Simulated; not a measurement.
# Sc_i (4-fold void) in MgSc2S4 (Fd-3m), charge +1

One charge state (+1) of a self-interstitial in MgSc2S4 (Fd-3m), run in a cell of 56 host atoms with 1 Sc put in.

Main program and level: unnamed code; plane-wave PAW DFT, PBEsol; relaxation and single points of a defect supercell at fixed charge in a uniform background.

**1. Starting point**

The cell holds 57 atoms: 8 Mg, 17 Sc and 32 S. Cell: a = 10.581 Å, b = 10.581 Å, c = 10.581 Å, α = 90.0°, β = 90.0°, γ = 90.0°. It derives from MgSc2S4 (space group Fd-3m). Nearest the centre at fractional (0.162, 0.125, 0.088): Sc57 at 0.00 Å, Mg1 at 2.36 Å, Mg5 at 2.36 Å, S25 at 2.36 Å, S49 at 2.36 Å, S53 at 2.79 Å, S46 at 2.79 Å, S37 at 3.16 Å. The cell carries charge +1.

The host's dielectric constants go in as inputs: 6.61 for the electrons alone, 15.67 with the ions, from a response run on this crystal (DFPT, PBEsol) at that run's own cell.

The cell's shortest repeat is 10.6 Å.

The total moment is held at 2 μB.

**2. Geometry, PBEsol**

Each atom starts 0.05 Å or so off its site in a random direction: a symmetric start keeps its symmetry, and would miss off-centre moves and Jahn–Teller distortions. Forces are taken at one point at (¼, ¼, ¼). The cell holds 1 electron fewer than the neutral one, with a uniform background that keeps it neutral on the whole. The moment is locked at 2 μB to get this spin state; other moments, where tried, are runs of their own.

File qp1_M2.relax/input.yaml:

```yaml
crystal:
  lattice:
    - [10.58071308, 0.0, 0.0]
    - [0.0, 10.58071308, 0.0]
    - [0.0, 0.0, 10.58071308]
  atoms:
    - { symbol: Mg, position: [0.0, 0.0, 0.0] }
    - { symbol: Mg, position: [0.0, 0.5, 0.5] }
    - { symbol: Mg, position: [0.5, 0.0, 0.5] }
    - { symbol: Mg, position: [0.5, 0.5, 0.0] }
    - { symbol: Mg, position: [0.25, 0.25, 0.25] }
    - { symbol: Mg, position: [0.25, 0.75, 0.75] }
    - { symbol: Mg, position: [0.75, 0.25, 0.75] }
    - { symbol: Mg, position: [0.75, 0.75, 0.25] }
    - { symbol: Sc, position: [0.125, 0.125, 0.625] }
    - { symbol: Sc, position: [0.125, 0.625, 0.125] }
    - { symbol: Sc, position: [0.625, 0.125, 0.125] }
    - { symbol: Sc, position: [0.625, 0.625, 0.625] }
    - { symbol: Sc, position: [0.375, 0.375, 0.625] }
    - { symbol: Sc, position: [0.375, 0.875, 0.125] }
    - { symbol: Sc, position: [0.875, 0.375, 0.125] }
    - { symbol: Sc, position: [0.875, 0.875, 0.625] }
    - { symbol: Sc, position: [0.375, 0.125, 0.875] }
    - { symbol: Sc, position: [0.375, 0.625, 0.375] }
    - { symbol: Sc, position: [0.875, 0.125, 0.375] }
    - { symbol: Sc, position: [0.875, 0.625, 0.875] }
    - { symbol: Sc, position: [0.125, 0.375, 0.875] }
    - { symbol: Sc, position: [0.125, 0.875, 0.375] }
    - { symbol: Sc, position: [0.625, 0.375, 0.375] }
    - { symbol: Sc, position: [0.625, 0.875, 0.875] }
    - { symbol: S, position: [0.38308278, 0.11691722, 0.11691722] }
    - { symbol: S, position: [0.38308278, 0.61691722, 0.61691722] }
    - { symbol: S, position: [0.88308278, 0.11691722, 0.61691722] }
    - { symbol: S, position: [0.88308278, 0.61691722, 0.11691722] }
    - { symbol: S, position: [0.36691722, 0.36691722, 0.86691722] }
    - { symbol: S, position: [0.36691722, 0.86691722, 0.36691722] }
    - { symbol: S, position: [0.86691722, 0.36691722, 0.36691722] }
    - { symbol: S, position: [0.86691722, 0.86691722, 0.86691722] }
    - { symbol: S, position: [0.36691722, 0.13308278, 0.63308278] }
    - { symbol: S, position: [0.36691722, 0.63308278, 0.13308278] }
    - { symbol: S, position: [0.86691722, 0.13308278, 0.13308278] }
    - { symbol: S, position: [0.86691722, 0.63308278, 0.63308278] }
    - { symbol: S, position: [0.11691722, 0.11691722, 0.38308278] }
    - { symbol: S, position: [0.11691722, 0.61691722, 0.88308278] }
    - { symbol: S, position: [0.61691722, 0.11691722, 0.88308278] }
    - { symbol: S, position: [0.61691722, 0.61691722, 0.38308278] }
    - { symbol: S, position: [0.38308278, 0.38308278, 0.38308278] }
    - { symbol: S, position: [0.38308278, 0.88308278, 0.88308278] }
    - { symbol: S, position: [0.88308278, 0.38308278, 0.88308278] }
    - { symbol: S, position: [0.88308278, 0.88308278, 0.38308278] }
    - { symbol: S, position: [0.13308278, 0.36691722, 0.63308278] }
    - { symbol: S, position: [0.13308278, 0.86691722, 0.13308278] }
    - { symbol: S, position: [0.63308278, 0.36691722, 0.13308278] }
    - { symbol: S, position: [0.63308278, 0.86691722, 0.63308278] }
    - { symbol: S, position: [0.13308278, 0.13308278, 0.86691722] }
    - { symbol: S, position: [0.13308278, 0.63308278, 0.36691722] }
    - { symbol: S, position: [0.63308278, 0.13308278, 0.36691722] }
    - { symbol: S, position: [0.63308278, 0.63308278, 0.86691722] }
    - { symbol: S, position: [0.11691722, 0.38308278, 0.11691722] }
    - { symbol: S, position: [0.11691722, 0.88308278, 0.61691722] }
    - { symbol: S, position: [0.61691722, 0.38308278, 0.61691722] }
    - { symbol: S, position: [0.61691722, 0.88308278, 0.11691722] }
    - { symbol: Sc, position: [0.161988, 0.125, 0.088012] }
  host:
    repeats: [1, 1, 1]
    atoms:
      - { symbol: Mg, position: [0.0, 0.0, 0.0] }
      - { symbol: Mg, position: [0.0, 0.5, 0.5] }
      # ... 54 more atoms of the perfect host
total_charge: 1
basis:
  ecutwfc: 420
  xc_grid: 2
hamiltonian:
  xc: pbesol
kpoints:
  mp_grid: { grid: [1, 1, 1], shift: [0.25, 0.25, 0.25] }
magnetization:
  spin_polarized: true
  initial_magnetization: 2
  spin_locking: { lock_magnetization: hard }
scf:
  occupations: { method: fixed }
  max_iter: 60
output:
  forces: true
  charged_corrections:
    epsilon: 6.61
    static_epsilon: 15.67
    defect_position: [0.161988, 0.125, 0.088012]
relax:
  f_tol: 0.02
  max_steps: 80
  random_displacement: { amplitude: 0.05, seed: 6410 }
checkpoint:
  write: "../qp1_M2.relax.run"
  compress: false
  write_wavefunctions: true
  write_every: 100000
```

The run is started by

```
$ dft run input.yaml --threads 4 --pin off --max-ram 14131MiB --backend cpu --events-out ev --progress --plain --runs-dir out
```

Numbers of over 12 decimals in the logs are rounded to 6 here.

The program printed:

```text
[... repeated set-up lines and file paths are left out, and long positions are rounded to six places ...]
Engine: dft, aarch64-unknown-linux-gnu
Pseudopotentials: kind: paw
Pseudopotential: Mg, paw, valence charge 10, recommended cutoff 420 eV (normal), Mg.paw
Pseudopotential: Sc, paw, valence charge 11, recommended cutoff 420 eV (normal), Sc.paw
Pseudopotential: S, paw, valence charge 6, recommended cutoff 420 eV (normal), S.paw
Functional definition: PBEsol
  exchange = pbesol_x
  correlation = pbesol_c
Crystal: 57 atoms, lattice volume = 1184.527 Å³
Basis set: ecut = 420 eV, 23031 PW (Γ), exchange–correlation on 144×144×144 points (8 copies of the dense FFT grid, shifted against one another)
Bands: 287, of which v1, the nominal top of the filled ones, is band 229 counted from 1 (228 counted from 0)
Symmetry: 1 space group operations
k-points: 1
Non-local potential: Mg, projectors of the file, l = 0: 3, l = 1: 2, l = 2: 1
Non-local potential: Sc, projectors of the file, l = 0: 3, l = 1: 2, l = 2: 3, l = 3: 1
Non-local potential: S, projectors of the file, l = 0: 2, l = 1: 2, l = 2: 2
PAW form: soft (Blöchl's): semilocal exchange-correlation on the pseudo side does not see the compensation charge
PAW frozen core: Mg, regenerated for the run's functional, and the local potential with it (the file was generated under x = pbe(κ = 0.804, μ = 0.219515), c = pbe(β = 0.066725))
PAW frozen core: Sc, regenerated for the run's functional, and the local potential with it (the file was generated under x = pbe(κ = 0.804, μ = 0.219515), c = pbe(β = 0.066725))
PAW frozen core: S, regenerated for the run's functional, and the local potential with it (the file was generated under x = pbe(κ = 0.804, μ = 0.219515), c = pbe(β = 0.066725))
PAW one-centre angular grid: Mg, 110 points (default); XC on 64 Gauss nodes
PAW one-centre angular grid: Sc, 590 points (default); XC on 64 Gauss nodes
PAW one-centre angular grid: S, 110 points (default); XC on 64 Gauss nodes
Initial density: superposition of atomic densities (chi_scale 0.1, normalization cell, long waves kept (reshape's long-wave potential 0.19 eV rms))
Starting moments: Σ|m| = 2 μB on 57 of 57 sites
Initial wavefunctions: pseudopotential atomic-orbital guess
Functional: x = pbesol(κ = 0.804, μ = 0.123457), c = pbesol(β = 0.046)
SCF iter   1: F=—  HF=-79625.475642 eV  |F-HF|=—  |Δ(HF+E_count)|=         —  Δρ=2.97e-2 (↑2.97e-2 ↓2.65e-2)  dr2=1.01e2  dr2_m=1.95e-1  M=2.000 μB ∫|m|=2.011 μB  β_m=0.30  ethr=3.10e-3  ⟨swp⟩=4.0  Hψ=1540  notcnv=0  defer=100
preconditioner: auto → Resta (q_TF=auto, 2.329 Å⁻¹)  ε∞=7.3  [insulator: Δε(μ)=0.011 eV  Ē_g=6.889 eV  n_scr=250 (ndim 8)  ℏωp=17.3 eV  f_vac=0.000  ε∞_Penn≈7.3]
spin=Collinear: Resta preconditioning applied to the charge; magnetization (m = ρ↑ − ρ↓) channel mixes plain (no charge-response kernel on spin).
SCF iter   2: F=—  HF=-79617.303919 eV  |F-HF|=—  |Δ(HF+E_count)|=    8.17e0  Δρ=1.48e-2 (↑1.44e-2 ↓1.48e-2)  dr2=1.96e1  dr2_m=7.76e-2  M=2.000 μB ∫|m|=2.011 μB  β_m=0.32  ethr=3.10e-3  ⟨swp⟩=3.0  Hψ=1043  notcnv=0  defer=109
SCF iter   3: F=—  HF=-79614.915616 eV  |F-HF|=—  |Δ(HF+E_count)|=    2.39e0  Δρ=1.01e-2 (↑9.33e-3 ↓1.01e-2)  dr2=7.77e0  dr2_m=7.78e-2  M=2.000 μB ∫|m|=2.020 μB  β_m=0.55  ethr=3.10e-3  ⟨swp⟩=2.0  Hψ=885  notcnv=0  defer=107
SCF iter   4: F=—  HF=-79613.617445 eV  |F-HF|=—  |Δ(HF+E_count)|=    1.30e0  Δρ=4.72e-3 (↑4.72e-3 ↓2.88e-3)  dr2=1.37e0  dr2_m=2.59e-2  M=2.000 μB ∫|m|=2.118 μB  β_m=0.60  ethr=1.70e-3  ⟨swp⟩=4.0  Hψ=886  notcnv=0  defer=110
SCF iter   5: F=—  HF=-79613.502657 eV  |F-HF|=—  |Δ(HF+E_count)|=   1.15e-1  Δρ=1.51e-3 (↑1.43e-3 ↓1.51e-3)  dr2=1.73e-1  dr2_m=2.43e-3  M=2.000 μB ∫|m|=2.153 μB  β_m=0.71  ethr=3.00e-4  ⟨swp⟩=4.0  Hψ=939  notcnv=0  defer=112
SCF iter   6: F=—  HF=-79613.517831 eV  |F-HF|=—  |Δ(HF+E_count)|=   1.52e-2  Δρ=1.01e-3 (↑1.01e-3 ↓6.69e-4)  dr2=3.79e-2  dr2_m=3.11e-3  M=2.000 μB ∫|m|=2.154 μB  β_m=0.78  ethr=3.79e-5  ⟨swp⟩=4.0  Hψ=902  notcnv=0  defer=112
SCF iter   7: F=—  HF=-79613.532026 eV  |F-HF|=—  |Δ(HF+E_count)|=   1.42e-2  Δρ=5.99e-4 (↑5.99e-4 ↓2.42e-4)  dr2=1.62e-2  dr2_m=6.16e-4  M=2.000 μB ∫|m|=2.150 μB  β_m=0.78  ethr=8.27e-6  ⟨swp⟩=4.0  Hψ=900  notcnv=0  defer=112
SCF iter   8: F=—  HF=-79613.533835 eV  |F-HF|=—  |Δ(HF+E_count)|=   1.81e-3  Δρ=1.44e-4 (↑1.44e-4 ↓1.29e-4)  dr2=1.16e-3  dr2_m=5.57e-5  M=2.000 μB ∫|m|=2.148 μB  β_m=0.82  ethr=3.53e-6  ⟨swp⟩=3.0  Hψ=889  notcnv=0  defer=112
SCF iter   9: F=—  HF=-79613.535293 eV  |F-HF|=—  |Δ(HF+E_count)|=   1.46e-3  Δρ=8.01e-5 (↑8.01e-5 ↓6.61e-5)  dr2=2.64e-4  dr2_m=2.17e-5  M=2.000 μB ∫|m|=2.148 μB  β_m=0.86  ethr=2.54e-7  ⟨swp⟩=2.0  Hψ=1000  notcnv=0  defer=112
SCF iter  10: F=—  HF=-79613.535466 eV  |F-HF|=—  |Δ(HF+E_count)|=   1.73e-4  Δρ=2.70e-5 (↑2.70e-5 ↓1.57e-5)  dr2=3.84e-5  dr2_m=1.05e-6  M=2.000 μB ∫|m|=2.147 μB  β_m=0.85  ethr=5.75e-8  ⟨swp⟩=2.0  Hψ=968  notcnv=0  defer=112
SCF iter  11: F=—  HF=-79613.535478 eV  |F-HF|=—  |Δ(HF+E_count)|=   1.17e-5  Δρ=9.72e-6 (↑9.72e-6 ↓6.24e-6)  dr2=4.54e-6  dr2_m=1.26e-7  M=2.000 μB ∫|m|=2.147 μB  β_m=0.83  ethr=2.18e-9  ⟨swp⟩=4.0  Hψ=1719  notcnv=0
SCF iter  12: F=-79613.535479 eV  HF=-79613.535479 eV  |F-HF|=3.19e-8  |Δ(HF+E_count)|=   1.17e-6  Δρ=3.21e-6 (↑3.21e-6 ↓2.63e-6)  dr2=5.81e-7  dr2_m=1.03e-8  M=2.000 μB ∫|m|=2.147 μB  ethr=9.91e-10  ⟨swp⟩=3.0  Hψ=1386  notcnv=0
SCF 1 converged in 12 iterations: F = -79613.535479 eV  dr2 = 5.81e-7
  greatest PAW one-centre occupation: 1.000 electrons in one spin orbital (limit 2), on the Mg atom at site 0 (counted from 0), in its partial waves of l = 0
relax step   1: F+E_penalty+E_count = -79613.53547882 eV  Δ(F+E_penalty+E_count) = +0.000e0 eV  max|allowed force component| = 3.282e0 eV/Å  Δτ_max = 0.0000 Å  (12 SCF iters, dr2 threshold 1.00e-5 eV, accepted)
[... the SCF cycles and remarks between the steps are left out from here to the last step ...]
relax step   2: F+E_penalty+E_count = -79615.76396478 eV  Δ(F+E_penalty+E_count) = -2.228e0 eV  max|allowed force component| = 1.600e0 eV/Å  Δτ_max = 0.1947 Å  (7 SCF iters, dr2 threshold 1.00e-4 eV, accepted)
relax step   3: F+E_penalty+E_count = -79616.61754155 eV  Δ(F+E_penalty+E_count) = -8.536e-1 eV  max|allowed force component| = 4.953e-1 eV/Å  Δτ_max = 0.1947 Å  (8 SCF iters, dr2 threshold 1.00e-4 eV, accepted)
relax step   4: F+E_penalty+E_count = -79616.78500795 eV  Δ(F+E_penalty+E_count) = -1.675e-1 eV  max|allowed force component| = 1.146e-1 eV/Å  Δτ_max = 0.1689 Å  (9 SCF iters, dr2 threshold 2.35e-5 eV, accepted)
relax step   5: F+E_penalty+E_count = -79616.80090844 eV  Δ(F+E_penalty+E_count) = -1.590e-2 eV  max|allowed force component| = 4.539e-2 eV/Å  Δτ_max = 0.0833 Å  (9 SCF iters, dr2 threshold 8.21e-7 eV, accepted)
SCF iter   1: F=—  HF=-79616.802837 eV  |F-HF|=—  |Δ(HF+E_count)|=         —  Δρ=2.62e-4 (↑2.61e-4 ↓2.62e-4)  dr2=2.57e-3  dr2_m=3.12e-5  M=2.000 μB ∫|m|=2.138 μB  β_m=0.30  ethr=6.19e-6  ⟨swp⟩=5.0  Hψ=1055  notcnv=0  defer=112
SCF iter   2: F=—  HF=-79616.802606 eV  |F-HF|=—  |Δ(HF+E_count)|=   2.31e-4  Δρ=1.86e-4 (↑1.78e-4 ↓1.86e-4)  dr2=1.03e-3  dr2_m=1.11e-5  M=2.000 μB ∫|m|=2.138 μB  β_m=0.56  ethr=5.61e-7  ⟨swp⟩=1.0  Hψ=614  notcnv=0  defer=111
SCF iter   3: F=—  HF=-79616.802479 eV  |F-HF|=—  |Δ(HF+E_count)|=   1.27e-4  Δρ=5.93e-5 (↑5.93e-5 ↓4.68e-5)  dr2=1.49e-4  dr2_m=3.51e-6  M=2.000 μB ∫|m|=2.138 μB  β_m=0.55  ethr=2.24e-7  ⟨swp⟩=2.0  Hψ=814  notcnv=0  defer=106
SCF iter   4: F=—  HF=-79616.802469 eV  |F-HF|=—  |Δ(HF+E_count)|=   9.80e-6  Δρ=2.07e-5 (↑2.07e-5 ↓1.48e-5)  dr2=1.74e-5  dr2_m=5.58e-7  M=2.000 μB ∫|m|=2.138 μB  β_m=0.63  ethr=3.26e-8  ⟨swp⟩=2.0  Hψ=844  notcnv=0  defer=106
SCF iter   5: F=—  HF=-79616.803406 eV  |F-HF|=—  |Δ(HF+E_count)|=   9.37e-4  Δρ=8.25e-6 (↑8.25e-6 ↓5.80e-6)  dr2=3.25e-6  dr2_m=9.00e-8  M=2.000 μB ∫|m|=2.138 μB  β_m=0.72  ethr=3.81e-9  ⟨swp⟩=2.0  Hψ=847  notcnv=0  defer=106
SCF iter   6: F=—  HF=-79616.803407 eV  |F-HF|=—  |Δ(HF+E_count)|=   6.24e-7  Δρ=3.88e-6 (↑3.88e-6 ↓2.18e-6)  dr2=7.93e-7  dr2_m=2.10e-8  M=2.000 μB ∫|m|=2.138 μB  β_m=0.73  ethr=7.10e-10  ⟨swp⟩=2.0  Hψ=889  notcnv=0  defer=106
SCF iter   7: F=—  HF=-79616.803407 eV  |F-HF|=—  |Δ(HF+E_count)|=   6.80e-8  Δρ=3.15e-6 (↑3.15e-6 ↓1.08e-6)  dr2=4.01e-7  dr2_m=2.00e-8  M=2.000 μB ∫|m|=2.138 μB  β_m=0.70  ethr=1.73e-10  ⟨swp⟩=2.0  Hψ=889  notcnv=0  defer=106
iter 8 did not close the SCF: its close was put off for a magnetic moment that had not settled (scf_convergence_deferred on its scf_iter line)
SCF iter   8: F=-79616.803407 eV  HF=-79616.803407 eV  |F-HF|=8.80e-9  |Δ(HF+E_count)|=   2.31e-9  Δρ=7.50e-7 (↑7.50e-7 ↓5.08e-7)  dr2=2.77e-8  dr2_m=6.02e-10  M=2.000 μB ∫|m|=2.138 μB  β_m=0.76  ethr=2.18e-11  ⟨swp⟩=2.0  Hψ=1746  notcnv=0
SCF iter   9: F=-79616.803407 eV  HF=-79616.803407 eV  |F-HF|=2.28e-9  |Δ(HF+E_count)|=   3.83e-9  Δρ=2.84e-7 (↑2.84e-7 ↓2.10e-7)  dr2=4.85e-9  dr2_m=5.92e-11  M=2.000 μB ∫|m|=2.138 μB  ethr=6.05e-12  ⟨swp⟩=1.0  Hψ=1429  notcnv=0
SCF 6 converged in 9 iterations: F = -79616.803407 eV  dr2 = 4.85e-9
relax step   6: F+E_penalty+E_count = -79616.80340718 eV  Δ(F+E_penalty+E_count) = -2.499e-3 eV  max|allowed force component| = 1.820e-2 eV/Å  Δτ_max = 0.0131 Å  (9 SCF iters, accepted)
NSCF: frozen V_eff on 1 k-points
the band table was solved once a step of the walk had ended and its energy, with any forces and stress, was formed, with the checks that follow a solve (2401 applications of the Hamiltonian). They found nothing against the state; [...]
SCF converged after 9 iterations
Stability checked in part: among states of this total moment the steps that led to this state did not find it unstable. No probe was made; neither looks for a lower state of another moment (fixed_total_moment; see scf.lower_state_search)
Magnetization: 2.0000 μB (230.0000 up, 228.0000 down)
Absolute magnetization: 2.1378 μB (∫|ρ↑−ρ↓|, with the PAW one-centre terms)
Spin contamination: 0.0030 ħ² per cell (⟨S²⟩ above its minimum at these occupations)
Per-site moments (μB) at R_I (Å): [(0.00971969, 0.931792), (0.00359479, 0.998101), (0.00450345, 0.997760), [... 54 left out ...]
Free energy (F): -79616.803407 eV
Harris-Foulkes:  -79616.803407 eV  (|F-HF|=2.28e-9)
Internal energy: -79616.803407 eV  (E = F + TS)
E sigma→0 (E₀):  -79616.803407 eV
Fermi energy:    7.883504 (↑ 7.952309, ↓ 6.042283) eV
--- Per-component energies (eV) ---
  E_band       = -5895.029286
  E_kinetic    = 8499.546689
  E_local      = -34150.550561  (includes V_loc(G=0)·N_el)
  E_nonlocal   = 3059.082660
  E_hartree    = 12170.052058
  E_xc         = -5096.373889
  E_vxc        = -5324.002460  (∫ρ·V_xc dr)
  E_paw        = -36773.068843  (= ΣΔE_a)
  E_vpaw       = -2319.210094  (= ΣTr[D̂ρ^β])
  E_aug_tail   = 0.000201  (compensation charges beyond the density's cutoff)
  E_ewald      = -27330.138423
  E_core_change = 4.646701  (= ΣΔE_core)
  E_smearing   = -0.000000  (= −TS)
  E_closure    = 0.000000  (closes the sum)
  E_deformation_potential = 13.851347  (in the stress; not in F)
  Σ components = -79616.803407   (vs F -79616.803407, Δ=0.00e0)
--- Forces (eV/Å), atoms counted from 1 ---
  atom   1  Mg     0.01302928     0.01039268    -0.01048221
  atom   2  Mg    -0.00017920     0.00125032    -0.00266130
  [... 2 atoms left out ...]
  atom   5  Mg     0.00189537    -0.00457559    -0.00747927
  [... 11 atoms left out ...]
  atom  17  Sc     0.00549321     0.00059924    -0.01004403
  [... 7 atoms left out ...]
  atom  25  S     -0.00920067     0.00348177     0.00018099
  [... 9 atoms left out ...]
  atom  35  S     -0.00245513     0.00189219     0.00242886
  [... 1 atom left out ...]
  atom  37  S     -0.00815600    -0.00613857     0.00504534
  [... 8 atoms left out ...]
  atom  46  S      0.00289061     0.00533263    -0.00027452
  [... 2 atoms left out ...]
  atom  49  S     -0.00557549    -0.00554531     0.01147589
  [... 3 atoms left out ...]
  atom  53  S      0.00231131    -0.00419429    -0.00112724
  [... 3 atoms left out ...]
  atom  57  Sc    -0.00505484    -0.00503594     0.01819932
  max |Σ_I F_I| component: 4.72e-6 eV/Å
--- Charged-cell corrections in eV (Makov–Payne, q = +1.000 e, ε = 15.670) ---
  F (periodic)     = -79616.803407  (uncorrected; the corrections below are reported, never added to it)
  E_corr1          = +0.123209  (monopole, q²α_M/2εL)
  F Makov-Payne    = -79616.680198  (F + E_corr1; no measured alignment; for a localised charge, not one spread in a band: unchecked)
  no potential alignment in this run, which stands beside a crystal: run the host's input off dft write-host-input, and read the two finished runs by dft place-levels (neither reads a slab, a wire or a sheet, whose cell leaves a vacuum)
--- Band table (eV) ---
  k-point 0 ↑: bands = ["-68.3578", "-68.3545", "-68.0655", "-68.0654", [... 279 left out ...] "10.3115", "10.3176", "10.3236", "10.3343"]
  k-point 0 ↓: bands = ["-68.3522", "-68.3489", "-68.0637", "-68.0637", [... 279 left out ...] "10.3442", "10.3525", "10.3564", "10.3798"]
--- Relaxed structure (6 steps of the walk, 6 accepted, 0 SCFs on fresh bases) ---
  F+E_penalty+E_count = -79616.80340718 eV   max|allowed force component| = 1.820e-2 eV/Å
  atoms:
    - { symbol: Mg, position: [-0.028434, -0.025678, -0.024061] }
    - { symbol: Mg, position: [0.004476, 0.499920, 0.500588] }
    [... 2 atoms left out ...]
    - { symbol: Mg, position: [0.278114, 0.274900, 0.275688] }
    [... 11 atoms left out ...]
    - { symbol: Sc, position: [0.374363, 0.125402, 0.876241] }
    [... 7 atoms left out ...]
    - { symbol: S, position: [0.374014, 0.122353, 0.122972] }
    [... 9 atoms left out ...]
    - { symbol: S, position: [0.877041, 0.127684, 0.127483] }
    [... 1 atom left out ...]
    - { symbol: S, position: [0.124343, 0.123320, 0.373076] }
    [... 8 atoms left out ...]
    - { symbol: S, position: [0.126728, 0.876740, 0.126483] }
    [... 2 atoms left out ...]
    - { symbol: S, position: [0.126353, 0.126114, 0.876880] }
    [... 3 atoms left out ...]
    - { symbol: S, position: [0.124191, 0.373059, 0.123687] }
    [... 3 atoms left out ...]
    - { symbol: Sc, position: [0.125705, 0.125042, 0.124486] }
```

It took 3.9 min on 4 threads of Arm Neoverse V1, shared host; peak memory 3.6 GiB.

Relaxation path:

```tsv
step	energy less that of the first step (eV)	largest force component (eV/Å)
1	0.0000	3.2816
2	-2.2285	1.6001
3	-3.0821	0.4953
4	-3.2495	0.1146
5	-3.2654	0.0454
6	-3.2679	0.0182
```

The atoms that moved most (Å, from the sites as typed, ahead of the random displacement, the mean shift of all atoms taken out):

```tsv
atom	dx	dy	dz	length
Sc57	-0.381	0.002	0.379	0.537
Mg1	-0.298	-0.271	-0.262	0.480
Mg5	0.300	0.265	0.264	0.479
S32	-0.153	-0.177	-0.189	0.300
S41	0.167	0.177	0.173	0.298
S37	0.081	0.069	-0.113	0.155
S53	0.079	-0.105	0.064	0.146
S46	-0.065	0.105	-0.077	0.146
```

The largest force component ends at 0.0182 eV/Å, within the tolerance of 0.02 eV/Å. The energy fell by 3.27 eV, counted from the randomly displaced start.

Neighbours of Sc57 at the end:

```tsv
atom	distance (Å)
S49	2.620
S53	2.624
S46	2.627
S25	2.627
S37	2.630
S35	2.631
Mg1	2.770
Mg5	2.770
```

(Continued in part 2 of 2.)

[Logs are printed without paths, hosts, clocks, repeated set-up lines and the standing remarks that a program may print on its own settings, such as how far it seeks lower states.]

[Hosts, paths, dates, database ids (printed as entryN), source tags and the programs' standing remarks are cut or masked in the printed files.]

[A defect's name tells the site on which it was built; relaxed atoms can leave that site.]

[For some hosts the program warned that the k-mesh of the response run may be too coarse for force constants and the static dielectric constant; such warnings are not shown here.]
